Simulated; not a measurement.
**H_i (8-fold void) (+1) in a 72-atom cell of SiO2 (P3_221)**

One charge state (+1) of a hydrogen interstitial in SiO2 (P3_221), run in a cell of 72 host atoms with 1 H put in.

Program: an electronic-structure code. Level of theory: plane-wave PAW DFT, PBEsol; relaxation and single points of a defect supercell at fixed charge in a uniform background. Results are calculated unless marked as measured.

## 1. Set-up

The cell holds 73 atoms: 24 Si, 48 O and 1 H. Its edges and angles: a = 9.896 Å, b = 9.896 Å, c = 10.882 Å, α = 90.0°, β = 90.0°, γ = 120.0°. It derives from SiO2 (space group P3_221). Nearest the centre at fractional (1.000, 0.174, 0.417): H73 at 0.00 Å, O53 at 2.28 Å, O4 at 2.28 Å, O59 at 2.28 Å, O7 at 2.28 Å, O15 at 2.39 Å, O45 at 2.39 Å, Si11 at 2.48 Å. The cell carries charge +1.

Known beforehand: the electronic dielectric constant, (2.49, 2.49, 2.52), and the static one, (4.63, 4.63, 4.85), from a response run on this crystal (DFPT, PBEsol) at that run's own cell.

The cell's shortest repeat is 9.9 Å.

## 2. Geometry, PBEsol

Each atom starts 0.05 Å or so off its site in a random direction: a symmetric start keeps its symmetry, and would miss off-centre moves and Jahn–Teller distortions. Forces are taken at one point at (¼, ¼, ¼). The cell holds 1 electron fewer than the neutral one, with a uniform background that keeps it neutral on the whole.

The input, qp1.relax/input.yaml:

```yaml
crystal:
  lattice:
    - [9.89647401, 0.0, 0.0]
    - [-4.94823701, 8.5705979, 0.0]
    - [0.0, 0.0, 10.88248217]
  atoms:
    - { symbol: Si, position: [0.0, 0.23513139, 0.16666667] }
    - { symbol: Si, position: [0.26486861, 0.26486861, 0.0] }
    - { symbol: Si, position: [0.23513139, 0.0, 0.33333333] }
    - { symbol: O, position: [0.07267881, 0.36643258, 0.27399048] }
    - { symbol: O, position: [0.29375378, 0.42732119, 0.44065715] }
    - { symbol: O, position: [0.13356742, 0.20624622, 0.10732382] }
    - { symbol: O, position: [0.20624622, 0.13356742, 0.39267618] }
    - { symbol: O, position: [0.42732119, 0.29375378, 0.05934285] }
    - { symbol: O, position: [0.36643258, 0.07267881, 0.22600952] }
    - { symbol: Si, position: [0.0, 0.23513139, 0.66666667] }
    - { symbol: Si, position: [0.26486861, 0.26486861, 0.5] }
    - { symbol: Si, position: [0.23513139, 0.0, 0.83333333] }
    - { symbol: O, position: [0.07267881, 0.36643258, 0.77399048] }
    - { symbol: O, position: [0.29375378, 0.42732119, 0.94065715] }
    - { symbol: O, position: [0.13356742, 0.20624622, 0.60732382] }
    - { symbol: O, position: [0.20624622, 0.13356742, 0.89267618] }
    - { symbol: O, position: [0.42732119, 0.29375378, 0.55934285] }
    - { symbol: O, position: [0.36643258, 0.07267881, 0.72600952] }
    - { symbol: Si, position: [0.0, 0.73513139, 0.16666667] }
    - { symbol: Si, position: [0.26486861, 0.76486861, 0.0] }
    - { symbol: Si, position: [0.23513139, 0.5, 0.33333333] }
    - { symbol: O, position: [0.07267881, 0.86643258, 0.27399048] }
    - { symbol: O, position: [0.29375378, 0.92732119, 0.44065715] }
    - { symbol: O, position: [0.13356742, 0.70624622, 0.10732382] }
    - { symbol: O, position: [0.20624622, 0.63356742, 0.39267618] }
    - { symbol: O, position: [0.42732119, 0.79375378, 0.05934285] }
    - { symbol: O, position: [0.36643258, 0.57267881, 0.22600952] }
    - { symbol: Si, position: [0.0, 0.73513139, 0.66666667] }
    - { symbol: Si, position: [0.26486861, 0.76486861, 0.5] }
    - { symbol: Si, position: [0.23513139, 0.5, 0.83333333] }
    - { symbol: O, position: [0.07267881, 0.86643258, 0.77399048] }
    - { symbol: O, position: [0.29375378, 0.92732119, 0.94065715] }
    - { symbol: O, position: [0.13356742, 0.70624622, 0.60732382] }
    - { symbol: O, position: [0.20624622, 0.63356742, 0.89267618] }
    - { symbol: O, position: [0.42732119, 0.79375378, 0.55934285] }
    - { symbol: O, position: [0.36643258, 0.57267881, 0.72600952] }
    - { symbol: Si, position: [0.5, 0.23513139, 0.16666667] }
    - { symbol: Si, position: [0.76486861, 0.26486861, 0.0] }
    - { symbol: Si, position: [0.73513139, 0.0, 0.33333333] }
    - { symbol: O, position: [0.57267881, 0.36643258, 0.27399048] }
    - { symbol: O, position: [0.79375378, 0.42732119, 0.44065715] }
    - { symbol: O, position: [0.63356742, 0.20624622, 0.10732382] }
    - { symbol: O, position: [0.70624622, 0.13356742, 0.39267618] }
    - { symbol: O, position: [0.92732119, 0.29375378, 0.05934285] }
    - { symbol: O, position: [0.86643258, 0.07267881, 0.22600952] }
    - { symbol: Si, position: [0.5, 0.23513139, 0.66666667] }
    - { symbol: Si, position: [0.76486861, 0.26486861, 0.5] }
    - { symbol: Si, position: [0.73513139, 0.0, 0.83333333] }
    - { symbol: O, position: [0.57267881, 0.36643258, 0.77399048] }
    - { symbol: O, position: [0.79375378, 0.42732119, 0.94065715] }
    - { symbol: O, position: [0.63356742, 0.20624622, 0.60732382] }
    - { symbol: O, position: [0.70624622, 0.13356742, 0.89267618] }
    - { symbol: O, position: [0.92732119, 0.29375378, 0.55934285] }
    - { symbol: O, position: [0.86643258, 0.07267881, 0.72600952] }
    - { symbol: Si, position: [0.5, 0.73513139, 0.16666667] }
    - { symbol: Si, position: [0.76486861, 0.76486861, 0.0] }
    - { symbol: Si, position: [0.73513139, 0.5, 0.33333333] }
    - { symbol: O, position: [0.57267881, 0.86643258, 0.27399048] }
    - { symbol: O, position: [0.79375378, 0.92732119, 0.44065715] }
    - { symbol: O, position: [0.63356742, 0.70624622, 0.10732382] }
    - { symbol: O, position: [0.70624622, 0.63356742, 0.39267618] }
    - { symbol: O, position: [0.92732119, 0.79375378, 0.05934285] }
    - { symbol: O, position: [0.86643258, 0.57267881, 0.22600952] }
    - { symbol: Si, position: [0.5, 0.73513139, 0.66666667] }
    - { symbol: Si, position: [0.76486861, 0.76486861, 0.5] }
    - { symbol: Si, position: [0.73513139, 0.5, 0.83333333] }
    - { symbol: O, position: [0.57267881, 0.86643258, 0.77399048] }
    - { symbol: O, position: [0.79375378, 0.92732119, 0.94065715] }
    - { symbol: O, position: [0.63356742, 0.70624622, 0.60732382] }
    - { symbol: O, position: [0.70624622, 0.63356742, 0.89267618] }
    - { symbol: O, position: [0.92732119, 0.79375378, 0.55934285] }
    - { symbol: O, position: [0.86643258, 0.57267881, 0.72600952] }
    - { symbol: H, position: [1.0, 0.173757, 0.416667] }
  host:
    repeats: [2, 2, 2]
    atoms:
      - { symbol: Si, position: [0.0, 0.47026278, 0.33333333] }
      - { symbol: Si, position: [0.52973722, 0.52973722, 0.0] }
      # ... 7 more atoms of the perfect host
total_charge: 1
basis:
  ecutwfc: 420
  xc_grid: 2
hamiltonian:
  xc: pbesol
  pseudopotentials: { kind: paw, paw: { folder: soft_1 }, xc_functional: pbe }
kpoints:
  mp_grid: { grid: [1, 1, 1], shift: [0.25, 0.25, 0.25] }
scf:
  occupations: { method: fixed }
  max_iter: 60
output:
  forces: true
  charged_corrections:
    epsilon: [2.49, 2.49, 2.52]
    static_epsilon: [4.63, 4.63, 4.85]
    defect_position: [1.0, 0.173757, 0.416667]
relax:
  f_tol: 0.02
  max_steps: 80
  random_displacement: { amplitude: 0.05, seed: 1088 }
checkpoint:
  write: "../qp1.relax.run"
  compress: false
  write_wavefunctions: true
  write_every: 100000
```

The run is started by

```bash
$ dft run input.yaml --threads 4 --pin off --max-ram 7536MiB --backend cpu --events-out ev --progress --plain --runs-dir out
```

Numbers of over 12 decimals in the logs are rounded to 6 here.

Output:

```text
[... repeated set-up lines and file paths are left out, and long positions are rounded to six places ...]
Engine: dft, aarch64-unknown-linux-gnu
Pseudopotentials: kind: paw
Pseudopotential: Si, paw, valence charge 4, recommended cutoff 420 eV (normal), soft_1/Si.paw
Pseudopotential: O, paw, valence charge 6, recommended cutoff 420 eV (normal), soft_1/O.paw
Pseudopotential: H, paw, valence charge 1, recommended cutoff 420 eV (normal), soft_1/H.paw
Functional definition: PBEsol
  exchange = pbesol_x
  correlation = pbesol_c
Crystal: 73 atoms, lattice volume = 923.038 Å³
Basis set: ecut = 420 eV, 18049 PW (Γ), exchange–correlation on 144×144×150 points (8 copies of the dense FFT grid, shifted against one another)
Bands: 265, of which v1, the nominal top of the filled ones, is band 192 counted from 1 (191 counted from 0)
Symmetry: 1 space group operations
k-points: 1
Non-local potential: Si, projectors of the file, l = 0: 2, l = 1: 2, l = 2: 1
Non-local potential: O, projectors of the file, l = 0: 2, l = 1: 2, l = 2: 1
Non-local potential: H, projectors of the file, l = 0: 2, l = 1: 1
PAW form: soft (Blöchl's): semilocal exchange-correlation on the pseudo side does not see the compensation charge
PAW frozen core: Si, regenerated for the run's functional, and the local potential with it (the file was generated under x = pbe(κ = 0.804, μ = 0.219515), c = pbe(β = 0.066725))
PAW frozen core: O, regenerated for the run's functional, and the local potential with it (the file was generated under x = pbe(κ = 0.804, μ = 0.219515), c = pbe(β = 0.066725))
PAW one-centre angular grid: Si, 110 points (default); XC on 64 Gauss nodes
PAW one-centre angular grid: O, 110 points (default); XC on 64 Gauss nodes
PAW one-centre angular grid: H, 110 points (default); XC on 64 Gauss nodes
Initial density: superposition of atomic densities (chi_scale 0.1, normalization cell), built separately for each of the 2 bonded fragments (scf.initial_density.interfragment_charge_transfer: auto; true builds it for the cell as a whole; [...]
Initial wavefunctions: pseudopotential atomic-orbital guess
Functional: x = pbesol(κ = 0.804, μ = 0.123457), c = pbesol(β = 0.046)
SCF iter   1: F=—  HF=-41973.001768 eV  |F-HF|=—  |Δ(HF+E_count)|=         —  Δρ=1.29e-1  dr2=1.43e2  ethr=3.10e-3  ⟨swp⟩=5.0  Hψ=867  notcnv=0  defer=69
preconditioner: auto → Resta (q_TF=auto, 2.357 Å⁻¹)  ε∞=2.8  [insulator: Δε(μ)=4.689 eV  Ē_g=17.910 eV  n_scr=212 (ndim 8)  ℏωp=24.0 eV  f_vac=0.005  ε∞_Penn≈2.8]
SCF iter   2: F=—  HF=-41933.306077 eV  |F-HF|=—  |Δ(HF+E_count)|=    3.97e1  Δρ=4.44e-2  dr2=7.86e0  ethr=3.10e-3  ⟨swp⟩=4.0  Hψ=619  notcnv=0  defer=70
SCF iter   3: F=—  HF=-41932.266297 eV  |F-HF|=—  |Δ(HF+E_count)|=    1.04e0  Δρ=2.15e-2  dr2=2.36e0  ethr=2.05e-3  ⟨swp⟩=2.0  Hψ=275  notcnv=0  defer=71
SCF iter   4: F=—  HF=-41932.189577 eV  |F-HF|=—  |Δ(HF+E_count)|=   7.67e-2  Δρ=3.52e-3  dr2=1.04e-1  ethr=6.14e-4  ⟨swp⟩=3.0  Hψ=391  notcnv=0  defer=71
SCF iter   5: F=—  HF=-41932.215223 eV  |F-HF|=—  |Δ(HF+E_count)|=   2.56e-2  Δρ=2.80e-3  dr2=6.46e-2  ethr=2.71e-5  ⟨swp⟩=3.0  Hψ=393  notcnv=0  defer=71
SCF iter   6: F=—  HF=-41932.214019 eV  |F-HF|=—  |Δ(HF+E_count)|=   1.20e-3  Δρ=9.80e-4  dr2=7.84e-3  ethr=1.68e-5  ⟨swp⟩=2.0  Hψ=371  notcnv=0  defer=71
SCF iter   7: F=—  HF=-41932.215842 eV  |F-HF|=—  |Δ(HF+E_count)|=   1.82e-3  Δρ=5.15e-4  dr2=2.21e-3  ethr=2.04e-6  ⟨swp⟩=2.0  Hψ=409  notcnv=0  defer=71
SCF iter   8: F=—  HF=-41932.216346 eV  |F-HF|=—  |Δ(HF+E_count)|=   5.04e-4  Δρ=8.30e-5  dr2=6.22e-5  ethr=5.74e-7  ⟨swp⟩=2.0  Hψ=391  notcnv=0  defer=71
SCF iter   9: F=—  HF=-41932.216455 eV  |F-HF|=—  |Δ(HF+E_count)|=   1.09e-4  Δρ=6.47e-5  dr2=3.59e-5  ethr=2.60e-9  ⟨swp⟩=5.0  Hψ=982  notcnv=0
SCF iter  10: F=-41932.216457 eV  HF=-41932.216456 eV  |F-HF|=8.56e-7  |Δ(HF+E_count)|=   1.19e-6  Δρ=1.67e-5  dr2=2.18e-6  ethr=2.60e-9  ⟨swp⟩=3.0  Hψ=973  notcnv=0
SCF 1 converged in 10 iterations: F = -41932.216457 eV  dr2 = 2.18e-6
  greatest PAW one-centre occupation: 0.864 electrons in one spin orbital (limit 2), on the O atom at site 69 (counted from 0), in its partial waves of l = 0
relax step   1: F+E_penalty+E_count = -41932.21645707 eV  Δ(F+E_penalty+E_count) = +0.000e0 eV  max|allowed force component| = 5.534e0 eV/Å  Δτ_max = 0.0000 Å  (10 SCF iters, dr2 threshold 1.00e-5 eV, accepted)
[... the SCF cycles and remarks between the steps are left out from here to the last step ...]
relax step   2: F+E_penalty+E_count = -41934.22792620 eV  Δ(F+E_penalty+E_count) = -2.011e0 eV  max|allowed force component| = 3.601e0 eV/Å  Δτ_max = 0.1643 Å  (6 SCF iters, dr2 threshold 1.00e-4 eV, accepted)
relax step   3: F+E_penalty+E_count = -41935.74625746 eV  Δ(F+E_penalty+E_count) = -1.518e0 eV  max|allowed force component| = 9.786e-1 eV/Å  Δτ_max = 0.1952 Å  (7 SCF iters, dr2 threshold 1.00e-4 eV, accepted)
relax step   4: F+E_penalty+E_count = -41936.17389119 eV  Δ(F+E_penalty+E_count) = -4.276e-1 eV  max|allowed force component| = 1.526e0 eV/Å  Δτ_max = 0.1938 Å  (6 SCF iters, dr2 threshold 7.07e-5 eV, accepted)
relax step   5: F+E_penalty+E_count = -41936.68850898 eV  Δ(F+E_penalty+E_count) = -5.146e-1 eV  max|allowed force component| = 2.083e0 eV/Å  Δτ_max = 0.1953 Å  (6 SCF iters, dr2 threshold 1.00e-4 eV, accepted)
relax step   6: F+E_penalty+E_count = -41937.34255028 eV  Δ(F+E_penalty+E_count) = -6.540e-1 eV  max|allowed force component| = 2.595e0 eV/Å  Δτ_max = 0.1950 Å  (6 SCF iters, dr2 threshold 1.00e-4 eV, accepted)
relax step   7: F+E_penalty+E_count = -41938.08956720 eV  Δ(F+E_penalty+E_count) = -7.470e-1 eV  max|allowed force component| = 2.659e0 eV/Å  Δτ_max = 0.1948 Å  (5 SCF iters, dr2 threshold 1.00e-4 eV, accepted)
relax step   8: F+E_penalty+E_count = -41938.68521943 eV  Δ(F+E_penalty+E_count) = -5.957e-1 eV  max|allowed force component| = 1.992e0 eV/Å  Δτ_max = 0.1946 Å  (6 SCF iters, dr2 threshold 1.00e-4 eV, accepted)
relax step   9: F+E_penalty+E_count = -41938.65682847 eV  Δ(F+E_penalty+E_count) = +2.839e-2 eV  max|allowed force component| = 5.490e0 eV/Å  Δτ_max = 0.1984 Å  (6 SCF iters, dr2 threshold 1.00e-4 eV, rejected (line search))
relax step  10: F+E_penalty+E_count = -41938.93577902 eV  Δ(F+E_penalty+E_count) = -2.506e-1 eV  max|allowed force component| = 1.612e0 eV/Å  Δτ_max = 0.0992 Å  (8 SCF iters, accepted)
relax step  11: F+E_penalty+E_count = -41939.09584502 eV  Δ(F+E_penalty+E_count) = -1.601e-1 eV  max|allowed force component| = 1.367e-1 eV/Å  Δτ_max = 0.0965 Å  (5 SCF iters, dr2 threshold 1.00e-4 eV, accepted)
relax step  12: F+E_penalty+E_count = -41939.14343107 eV  Δ(F+E_penalty+E_count) = -4.759e-2 eV  max|allowed force component| = 1.525e-1 eV/Å  Δτ_max = 0.1500 Å  (7 SCF iters, dr2 threshold 1.17e-6 eV, accepted)
relax step  13: F+E_penalty+E_count = -41939.17067224 eV  Δ(F+E_penalty+E_count) = -2.724e-2 eV  max|allowed force component| = 2.525e-1 eV/Å  Δτ_max = 0.1955 Å  (7 SCF iters, dr2 threshold 1.45e-6 eV, accepted)
relax step  14: F+E_penalty+E_count = -41939.18364254 eV  Δ(F+E_penalty+E_count) = -1.297e-2 eV  max|allowed force component| = 2.962e-1 eV/Å  Δτ_max = 0.0905 Å  (5 SCF iters, dr2 threshold 6.38e-5 eV, accepted)
relax step  15: F+E_penalty+E_count = -41939.20262952 eV  Δ(F+E_penalty+E_count) = -1.899e-2 eV  max|allowed force component| = 1.203e-1 eV/Å  Δτ_max = 0.0844 Å  (4 SCF iters, dr2 threshold 8.78e-5 eV, accepted)
relax step  16: F+E_penalty+E_count = -41939.20743079 eV  Δ(F+E_penalty+E_count) = -4.801e-3 eV  max|allowed force component| = 1.359e-1 eV/Å  Δτ_max = 0.0404 Å  (7 SCF iters, dr2 threshold 2.39e-6 eV, accepted)
relax step  17: F+E_penalty+E_count = -41939.20857366 eV  Δ(F+E_penalty+E_count) = -1.143e-3 eV  max|allowed force component| = 9.577e-2 eV/Å  Δτ_max = 0.0186 Å  (5 SCF iters, dr2 threshold 3.05e-6 eV, accepted)
relax step  18: F+E_penalty+E_count = -41939.20873451 eV  Δ(F+E_penalty+E_count) = -1.609e-4 eV  max|allowed force component| = 5.125e-2 eV/Å  Δτ_max = 0.0187 Å  (5 SCF iters, dr2 threshold 4.55e-6 eV, accepted)
relax step  19: F+E_penalty+E_count = -41939.20941386 eV  Δ(F+E_penalty+E_count) = -6.794e-4 eV  max|allowed force component| = 1.371e-2 eV/Å  Δτ_max = 0.0112 Å  (5 SCF iters, dr2 threshold 7.52e-7 eV, accepted)
iter 1 solved again at ethr=1.50e-10 eV; its pass at ethr=3.10e-3 eV (dr2=5.76e-7 eV) is discarded
SCF iter   1: F=—  HF=-41939.209357 eV  |F-HF|=—  |Δ(HF+E_count)|=         —  Δρ=8.97e-6  dr2=5.76e-7  ethr=1.50e-10  ⟨swp⟩=1.0  Hψ=603  notcnv=0  defer=69
SCF iter   2: F=—  HF=-41939.209414 eV  |F-HF|=—  |Δ(HF+E_count)|=   5.70e-5  Δρ=3.76e-6  dr2=1.42e-7  ethr=1.50e-10  ⟨swp⟩=2.0  Hψ=388  notcnv=0  defer=69
SCF iter   3: F=-41939.209414 eV  HF=-41939.209414 eV  |F-HF|=3.64e-8  |Δ(HF+E_count)|=   8.78e-8  Δρ=1.90e-6  dr2=4.27e-8  ethr=2.60e-11  ⟨swp⟩=4.0  Hψ=740  notcnv=0
SCF 20 converged in 3 iterations: F = -41939.209414 eV  dr2 = 4.27e-8
relax step  20: F+E_penalty+E_count = -41939.20941404 eV  Δ(F+E_penalty+E_count) = -1.746e-7 eV  max|allowed force component| = 1.362e-2 eV/Å  Δτ_max = 0.0000 Å  (3 SCF iters, accepted)
NSCF: frozen V_eff on 1 k-points
the band table was solved once a step of the walk had ended and its energy, with any forces and stress, was formed, with the checks that follow a solve (1439 applications of the Hamiltonian). They found nothing against the state; [...]
SCF converged after 3 iterations
Free energy (F): -41939.209414 eV
Harris-Foulkes:  -41939.209414 eV  (|F-HF|=3.64e-8)
Internal energy: -41939.209414 eV  (E = F + TS)
E sigma→0 (E₀):  -41939.209414 eV
Fermi energy:    2.293498 eV
--- Per-component energies (eV) ---
  E_band       = -1740.581742
  E_kinetic    = 9291.468232
  E_local      = -23545.019343  (includes V_loc(G=0)·N_el)
  E_nonlocal   = 3058.297919
  E_hartree    = 8586.253884
  E_xc         = -4758.647012
  E_vxc        = -5531.983773  (∫ρ·V_xc dr)
  E_paw        = -19534.826639  (= ΣΔE_a)
  E_vpaw       = -2185.892487  (= ΣTr[D̂ρ^β])
  E_aug_tail   = 0.039230  (compensation charges beyond the density's cutoff)
  E_ewald      = -15039.226962
  E_core_change = 2.451277  (= ΣΔE_core)
  E_smearing   = -0.000000  (= −TS)
  E_closure    = 0.000000  (closes the sum)
  E_deformation_potential = 11.701087  (in the stress; not in F)
  Σ components = -41939.209414   (vs F -41939.209414, Δ=0.00e0)
--- Forces (eV/Å), atoms counted from 1 ---
  atom   1  Si     0.00121905    -0.00128083     0.00008662
  atom   2  Si     0.00025987     0.00133562    -0.00025719
  [... 1 atom left out ...]
  atom   4  O      0.00003174     0.00313998     0.00083287
  atom   5  O     -0.00185873     0.00190776     0.00084292
  [... 1 atom left out ...]
  atom   7  O      0.00188283     0.00453753     0.00146006
  [... 3 atoms left out ...]
  atom  11  Si    -0.00140080    -0.00126393     0.00141166
  [... 3 atoms left out ...]
  atom  15  O      0.00276044     0.00130978    -0.00029687
  [... 23 atoms left out ...]
  atom  39  Si    -0.00389887     0.00207598    -0.00280593
  [... 5 atoms left out ...]
  atom  45  O      0.00378372    -0.00027104     0.00411877
  [... 7 atoms left out ...]
  atom  53  O     -0.00016401    -0.00156548     0.00093335
  [... 5 atoms left out ...]
  atom  59  O     -0.01294352    -0.01121993     0.00400744
  [... 13 atoms left out ...]
  atom  73  H      0.01361749    -0.00502469    -0.01000057
  max |Σ_I F_I| component: 5.18e-5 eV/Å
--- Charged-cell corrections in eV (Makov–Payne, q = +1.000 e, ε = [4.630, 4.630, 4.850]) ---
  F (periodic)     = -41939.209414  (uncorrected; the corrections below are reported, never added to it)
  E_corr1          = +0.446651  (monopole, q²α_M/2ε̄L, of the cell on which ε is isotropic)
  F Makov-Payne    = -41938.762763  (F + E_corr1; no measured alignment; for a localised charge, not one spread in a band: unchecked)
  no potential alignment in this run, which stands beside a crystal: run the host's input off dft write-host-input, and read the two finished runs by dft place-levels (neither reads a slab, a wire or a sheet, whose cell leaves a vacuum)
--- Band table (eV) ---
  k-point 0: bands = ["-17.9969", "-16.7825", "-16.7026", "-16.6166", [... 257 left out ...] "13.9502", "14.0057", "14.0495", "14.1080"]
--- Relaxed structure (20 steps of the walk, 19 accepted, 0 SCFs on fresh bases) ---
  F+E_penalty+E_count = -41939.20941404 eV   max|allowed force component| = 1.362e-2 eV/Å
  atoms:
    - { symbol: Si, position: [4.44640697887938e-5, 0.248837, 0.157413] }
    - { symbol: Si, position: [0.267723, 0.272283, -0.006747] }
    [... 1 atom left out ...]
    - { symbol: O, position: [0.069272, 0.371682, 0.270310] }
    - { symbol: O, position: [0.285511, 0.412053, 0.433752] }
    [... 1 atom left out ...]
    - { symbol: O, position: [0.157083, 0.103386, 0.403998] }
    [... 3 atoms left out ...]
    - { symbol: Si, position: [0.249700, 0.252943, 0.501573] }
    [... 3 atoms left out ...]
    - { symbol: O, position: [0.131545, 0.210816, 0.616008] }
    [... 23 atoms left out ...]
    - { symbol: Si, position: [0.746995, 0.006060, 0.325751] }
    [... 5 atoms left out ...]
    - { symbol: O, position: [0.868665, 0.081419, 0.215291] }
    [... 7 atoms left out ...]
    - { symbol: O, position: [0.931306, 0.302070, 0.562373] }
    [... 5 atoms left out ...]
    - { symbol: O, position: [0.844950, 0.943843, 0.424904] }
    [... 13 atoms left out ...]
    - { symbol: H, position: [0.965968, 0.007075, 0.417091] }
```

The job ended after 3.9 min (4 threads of Arm Neoverse V1, shared host; peak memory 1.6 GiB).

Relaxation path:

```csv
step,energy less that of the first step (eV),largest force component (eV/Å)
1,0.0000,5.5338
2,-2.0115,3.6015
3,-3.5298,0.9786
4,-3.9574,1.5255
5,-4.4721,2.0831
6,-5.1261,2.5946
7,-5.8731,2.6592
8,-6.4688,1.9919
9,-6.4404,5.4898
10,-6.7193,1.6118
11,-6.8794,0.1367
12,-6.9270,0.1525
13,-6.9542,0.2525
14,-6.9672,0.2962
15,-6.9862,0.1203
16,-6.9910,0.1359
17,-6.9921,0.0958
18,-6.9923,0.0512
19,-6.9930,0.0137
20,-6.9930,0.0136
```

Relaxation step 9 was tried and not accepted.

The atoms that moved most (Å, from the sites as typed, ahead of the random displacement, the mean shift of all atoms taken out):

```csv
atom,dx,dy,dz,length
H73,0.495,-1.427,0.012,1.511
O59,0.432,0.143,-0.165,0.483
O7,-0.331,-0.257,0.130,0.439
O69,-0.046,0.255,-0.152,0.300
O58,0.235,-0.114,0.142,0.297
O17,-0.018,-0.220,-0.131,0.257
O9,-0.191,0.111,0.108,0.246
O50,-0.230,-0.047,0.014,0.236
```

The largest force component ends at 0.0136 eV/Å, within the tolerance of 0.02 eV/Å. The energy fell by 6.99 eV, counted from the randomly displaced start.

Neighbours of H73 at the end:

```csv
atom,distance (Å)
O59,1.041
O7,1.644
Si65,2.347
Si39,2.380
O71,2.532
O22,2.640
O45,2.646
Si3,2.709
```

Among the atoms that came to bonding distance: O59–H73 1.04 Å (from 2.28).

[end of part 1 of 2]

[Logs are printed without paths, hosts, clocks, repeated set-up lines and the standing remarks that a program may print on its own settings, such as how far it seeks lower states.]

[Hosts, paths, dates, database ids (printed as entryN), source tags and the programs' standing remarks are cut or masked in the printed files.]

[A defect's name tells the site on which it was built; relaxed atoms can leave that site.]

[For some hosts the program warned that the k-mesh of the response run may be too coarse for force constants and the static dielectric constant; such warnings are not shown here.]
